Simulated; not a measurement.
**In2Se3 (layers cut from the bulk crystal): band gap by G0W0 on PBE**

How far does one-shot GW move the PBE gap of In2Se3 (layers cut from the bulk crystal)?

Method: PBE, then G0W0 on it, plane waves, PAW.

Most raw output is cut from this account.

### Step 1. Set-up

The cell holds 5 atoms: 3 Se and 2 In. Its edges and angles: a = 3.975 Å, b = 3.977 Å, c = 40.000 Å, α = 90.0°, β = 90.0°, γ = 120.0°. It derives from In2Se3. Vacuum lies along c.

The start is a generated structure, not a measured one. At the settings of the band run the largest force is still 0.10 eV/Å. The default PAW set here is soft_2. Its files were made with PBE. The Coulomb interaction is cut off across the vacuum.

### Step 2. Relaxation

Gaps follow bond lengths, so the structure is brought to rest first.

This step: DFT, PBE-D3(BJ), plane waves, PAW.

input.yaml

```yaml
crystal:
  lattice:
    - [3.9754087609, 0.0, 0.0]
    - [-1.9893100269, 3.4440312671, 0.0]
    - [0.0, 0.0, 40.0]
  atoms:
    - { symbol: Se, position: [0.3353769, 0.6688157, 0.4201861116] }
    - { symbol: In, position: [0.66842672, 0.33527139, 0.4532370457] }
    - { symbol: Se, position: [0.00267088, 0.00266269, 0.5] }
    - { symbol: In, position: [0.33691503, 0.67005398, 0.5467629543] }
    - { symbol: Se, position: [0.66996486, 0.33650968, 0.5798138884] }
  periodic: [true, true, false]
kpoints:
  mp_grid: { grid: [6, 6, 1] }
hamiltonian:
  xc: pbe
  dispersion: d3bj
scf:
  occupations: { method: fermi_dirac, width: 0.02 }
relax:
  f_tol: 0.01
  max_steps: 100
  cell: {}
output:
  write_density: true
  write_potential: true
  elf: true
  volumetric_format: npy
```

Started as:

```
dft run input.yaml --threads 3 --pin off --max-ram 92160MiB --backend cuda --events-out ev --progress --plain --runs-dir out --devices 1 --max-vram 13GiB  # rebuilt from the run's record
```

The job ended after 40 s (1 × NVIDIA H100 80GB HBM3 (shared by 6 runs) with 3 threads of AMD EPYC 7R13 (Zen 3), shared host; peak memory 1.1 GiB).

Step by step:

```csv
step,energy less that of the first step (eV),largest force component (eV/Å),volume (Å³)
1,0.0000,0.2096,547.66
2,0.0034,0.2556,543.25
3,-0.0061,0.0027,545.01
4,-0.0061,0.0006,544.44
5*,-0.0060,0.0006,544.44
```

Relaxation steps marked * repeat the geometry before them on a plane-wave basis chosen anew for their cell, so energy and pressure can jump there. Relaxation step 2 was tried and not accepted.

Forces are held to the 2 operations that the run works with; a distortion that breaks them can't arise in this run.

```csv
cell as run,before,after,change
a (Å),3.975,3.964,-0.3 %
b (Å),3.977,3.965,-0.3 %
γ (°),120.01,120.00,-0.0 %
```

The atoms that moved most (Å, along periodic axes as changes of fractional coordinates times the final cell, across vacuum about the mean position):

```csv
atom,dx,dy,dz,length
Se5,-0.001,-0.002,0.024,0.025
Se1,0.001,0.002,-0.024,0.025
In2,0.002,0.002,0.008,0.009
In4,-0.002,-0.002,-0.008,0.009
```

The relaxed structure:

```xyz
5
Lattice="3.9643 0.0008 0.0000 -1.9830 3.4330 0.0000 0.0000 0.0000 40.0000" Properties=species:S:1:pos:R:3
Se    0.0045    2.2978   16.7830
In    1.9869    1.1538   18.1379
Se    0.0053    0.0091   20.0000
In    0.0050    2.2983   21.8621
Se    1.9874    1.1542   23.2170
```

### Step 3. The PBE band structure

The cheap functional maps the bands first; the places of the edges decide which points the dearer methods must see.

This step: DFT, PBE, plane waves, PAW.

The cell differs from the one that the last finished run ended in (c 40.000 → 36.100 Å).

input.yaml

```yaml
crystal:
  lattice:
    - [3.964323945, 0.0008273117, 0.0]
    - [-1.9830464137, 3.4329536581, 0.0]
    - [0.0, 0.0, 36.1]
  atoms:
    - { symbol: Se, position: [0.3359206535, 0.6692659313, 0.4108861016] }
    - { symbol: In, position: [0.669242487, 0.335924984, 0.4484169093] }
    - { symbol: Se, position: [0.002670878, 0.002662688, 0.5] }
    - { symbol: In, position: [0.336099269, 0.669400392, 0.5515830907] }
    - { symbol: Se, position: [0.6694211025, 0.3360594447, 0.5891138984] }
  periodic: [true, true, false]
kpoints:
  mp_grid: { grid: [6, 6, 1] }
  band_path:
    path:
      - [0, 0, 0]
      - [0.5, 0, 0]
      - [0.3333333333333, 0.3333333333333, 0]
      - [0, 0, 0]
    npoints: 10
hamiltonian:
  xc: pbe
scf:
  occupations: { method: fermi_dirac, width: 0.02 }
  n_extra_bands: 5
output:
  eigenvalues: true
  forces: true
  stress: true
  write_density: true
  write_potential: true
  elf: true
  volumetric_format: npy
```

It took 14 s on 1 × NVIDIA H100 80GB HBM3 (shared by 6 runs) with 3 threads; peak memory 1.2 GiB.

Numbers from this step:

- filled bands: 37
- gap: 0.4634 eV
- valence top at: k = (0.150, 0.000, 0.000)
- conduction bottom at: M
- least direct gap: 0.6886 eV
- cell height: 36.1 Å
- thickness between outer atoms: 6.434 Å
- ionisation potential (top face): 6.153 eV
- electron affinity (top face): 5.689 eV

The gap is indirect, with the least direct gap 0.23 eV higher.

The electronic bands at the labelled points (eV, zero at the top of the highest nominally filled band):

```csv
point,band 34,band 35,band 36,band 37,band 38,band 39,band 40,band 41
Γ,-0.14,-0.14,-0.05,-0.05,1.51,2.83,3.30,5.20
halfway,-1.25,-0.70,-0.42,-0.06,1.84,3.04,4.29,5.70
M,-1.80,-1.18,-0.31,-0.23,0.46,2.79,3.94,5.54
halfway,-1.87,-1.30,-1.02,-0.35,1.42,2.98,4.78,5.35
K,-2.52,-1.08,-1.08,-0.67,2.31,2.31,4.92,6.43
halfway,-1.39,-1.14,-0.75,-0.19,2.36,2.94,4.93,5.29
Γ,-0.14,-0.14,-0.05,-0.05,1.51,2.83,3.30,5.20
```

ELF in the ca plane at fractional y = 0.336, with atoms of In and Se within 0.2 Å of it. It is the smooth field of the valence electrons, not physical close to the nuclei.

Ten even steps from '0' (0.00) to '9' (0.86), each cell a mean:
```
00000000000000000234443222224443112578888863
00000000000000000001222212212110014788899986
00000000000000000000122000221000014785269997
00000000000000000000122000221000014785259997
00000000000000000001222212211110014788789986
00000000000000000123442222223432112578898864
00000000000000012456765321246765212245665421
00000000000000024678876421257886322222110000
00000000000000024678876421257886322222110000
00000000000000012467775321246775312235554321
```
Columns run along c (16.0 Å, from fractional 0.21 to 0.65 of the cell), rows up along a (4.0 Å). Atoms in or near the plane, at fractional coordinates: In at (0.45, 0.67), Se at (0.59, 0.67).

Electrostatic potential energy in the ca plane at fractional y = 0.336, with atoms of In and Se within 0.2 Å of it. With pseudopotentials it is smooth inside the atoms' cores, unlike the true potential.

Ten even steps from '0' (-36 eV) to '9' (0 eV), each cell a mean:
```
99999999999999999999987545788999988886668999
99999999999999999999874000378999999853335899
99999999999999999999861000058999999734653799
99999999999999999999860000058999999735653799
99999999999999999999873000278999999853334899
99999999999999999999987545788999988876568999
99999999999999999999888888888888887888899999
99999999999999999998888899988788877788999999
99999999999999999998888999988788877778999999
99999999999999999999888888888888887788899999
```
Columns run along c (16.0 Å, from fractional 0.21 to 0.65 of the cell; values clipped at the 3rd and 97th percentile), rows up along a (4.0 Å). Atoms in or near the plane, at fractional coordinates: In at (0.45, 0.67), Se at (0.59, 0.67).

### Step 4. One-shot GW

Now the one-shot GW correction: screening in the RPA, then the self-energy of the levels asked for.

This step: G0W0 on PBE, plane waves, PAW.

input.yaml, the sections that differ from step 3:

```yaml
kpoints:
  mp_grid: { grid: [6, 6, 1] }
scf:
  occupations: { method: fixed }
  convergence: { dr2_threshold: 1.0e-10 }
gw:
  n_empty_bands: 798
  ecut_chi: 80.0
  qp_bands: [v2, c2]
  qp_kpoints: band_edges
  screening: { model: contour_deformation }
# crystal, hamiltonian: as in step 3
# output: removed
```

Elapsed: 4.3 min, on 1 × NVIDIA H100 80GB HBM3 (shared by 6 runs) with 3 threads; peak memory 6.3 GiB.

This step gave:

- bands summed: 835
- plane waves in the screening matrix: 767
- q-points in the mesh: 36
- G0W0 gap on the mesh: 1.038 eV
- k of the valence top: 0, 0.1667, 0
- k of the conduction bottom: -0.5, 0, 0
- starting gap on the mesh: 0.4677 eV
- Z at the valence top: 0.6862
- Z at the conduction bottom: 0.7112
- least direct G0W0 gap on the computed points: 1.274 eV

The gap on the mesh goes from 0.47 eV to 1.04 eV, a correction of +0.57 eV. Between the two edge states, bare exchange in place of the xc potential would open the gap by 4.86 eV, and correlation takes back 4.29 eV.

Limits: finite bands, cutoff and mesh; coarse mesh for a sheet; no spin-orbit coupling. v1 is the top filled band, c1 the lowest empty one. Levels before and after the correction, in eV, zero at the valence-band top of each column:

```csv
,conduction bottom,valence top
Kohn-Sham,0.47,0.00
G0W0,1.04,0.00
```

```csv
,level,occupation,energy (eV)
Kohn-Sham,(0 0.167 0) v2,2,-0.427
Kohn-Sham,(0 0.167 0) v1,2,0.000
Kohn-Sham,(0 0.167 0) c1,0,2.491
Kohn-Sham,(0 0.167 0) c2,0,2.785
Kohn-Sham,(-0.5 0 0) v2,2,-0.309
Kohn-Sham,(-0.5 0 0) v1,2,-0.221
Kohn-Sham,(-0.5 0 0) c1,0,0.468
Kohn-Sham,(-0.5 0 0) c2,0,2.797
G0W0,(0 0.167 0) v2,2,-0.458
G0W0,(0 0.167 0) v1,2,0.000
G0W0,(0 0.167 0) c1,0,3.233
G0W0,(0 0.167 0) c2,0,3.534
G0W0,(-0.5 0 0) v2,2,-0.341
G0W0,(-0.5 0 0) v1,2,-0.236
G0W0,(-0.5 0 0) c1,0,1.038
G0W0,(-0.5 0 0) c2,0,3.549
```

The parts of the quasiparticle energy at the two band edges (eV; QP = start + Σx + Σc − Vxc):

```csv
run,edge,start,Σx,Σc,Vxc,Z,QP
G0W0,valence top,-6.16,-17.83,1.76,-15.66,0.69,-6.56
G0W0,conduction bottom,-5.69,-10.56,-2.53,-13.26,0.71,-5.52
```

The mesh misses an edge: the PBE gap is 0.47 eV on it and 0.46 eV over path and its own mesh together. Taking the shift of +0.57 eV as rigid gives 1.03 eV for the zone.

### Step 5. What spin-orbit coupling does to the gap

Spin-orbit coupling can split or shift the edges; a non-collinear run measures by how much.

This step: DFT, PBE with spin-orbit coupling, plane waves, PAW.

input.yaml, the sections that differ from step 4:

```yaml
kpoints:
  mp_grid: { grid: [6, 6, 1] }
  band_path:
    path:
      - [0, 0, 0]
      - [0.5, 0, 0]
      - [0.3333333333333, 0.3333333333333, 0]
      - [0, 0, 0]
    npoints: 10
scf:
  occupations: { method: fermi_dirac, width: 0.02 }
  n_extra_bands: 10
magnetization:
  noncollinear: true
  spin_orbit: true
output:
  eigenvalues: true
  forces: true
  stress: true
# crystal, hamiltonian: as in step 4
# gw: removed
```

Wall time 19 s (1 × NVIDIA H100 80GB HBM3 (shared by 6 runs) with 3 threads); peak memory 2 GiB.

Numbers from this step:

```yaml
filled_bands: 74
gap: 0.3816 eV
valence_top_at: Γ
conduction_bottom_at: M
least_direct_gap: 0.6094 eV
cell_height: 36.1 Å
thickness_between_outer_atoms: 6.434 Å
ionisation_potential_top_face: 6.062 eV
electron_affinity_top_face: 5.681 eV
```

The gap stands −0.08 eV against PBE, and the valence top moves to Γ.

With spin-orbit coupling the PBE gap goes from 0.463 eV to 0.382 eV, a change of −0.082 eV, read at the same corners and edge points and on the mesh. Added to the G0W0 gap, 1.034 eV (1.038 eV on the mesh, less 0.004 eV for edges off it), it gives 0.952 eV.

### Step 6. Outcome

```
PBE gap                              : 0.46 eV, indirect
G0W0 gap on the mesh                 : 1.04 eV, from k = (0.000, 0.167, 0.000) to k = (-0.500, 0.000, 0.000)
G0W0 gap over the zone (rigid shift) : 1.03 eV
with the spin-orbit change           : 0.95 eV
GW settings                          : 6×6×1 mesh, 798 empty bands, screening to 80 eV
known limits                         : not at the basis limit; coarse mesh for a sheet
```

In words: The correction moves the gap on the mesh from 0.47 eV to 1.04 eV (+0.57 eV): the valence edge shifts by −0.40 eV and the conduction edge by +0.17 eV on the run's own scale; in a sheet such absolute shifts are far from their band limit. Z is 0.69 and 0.71 at the edges. The GW step took 4.3 min, about 19 times the 14 s of the PBE step. Bands and cutoff are finite, so the gap is not at the basis limit. The miss can reach some tenths of an eV and take either sign; the mesh is an error of its own. The coupling also moves a band edge to another k point, so its change of the gap does not carry over to G0W0 exactly. The mesh in the plane is coarse for a sheet; gap and any exciton binding can still move on denser ones.

[Paths, hosts, dates, memory and timing lines, banners, echoed tables and standing remarks are left out of the program output.]

[Logs are printed without paths, hosts, clocks, repeated set-up lines and the standing remarks that a program may print on its own settings, such as how far it seeks lower states.]

[Runs of the session that timed out or met a known fault of the program may be left out.]

[Cells called generated may have been cut or substituted from an entry of the Crystallography Open Database or the Materials Project.]

[Hosts, paths, dates, database ids (printed as entryN), source tags and the programs' standing remarks are cut or masked in the printed files.]
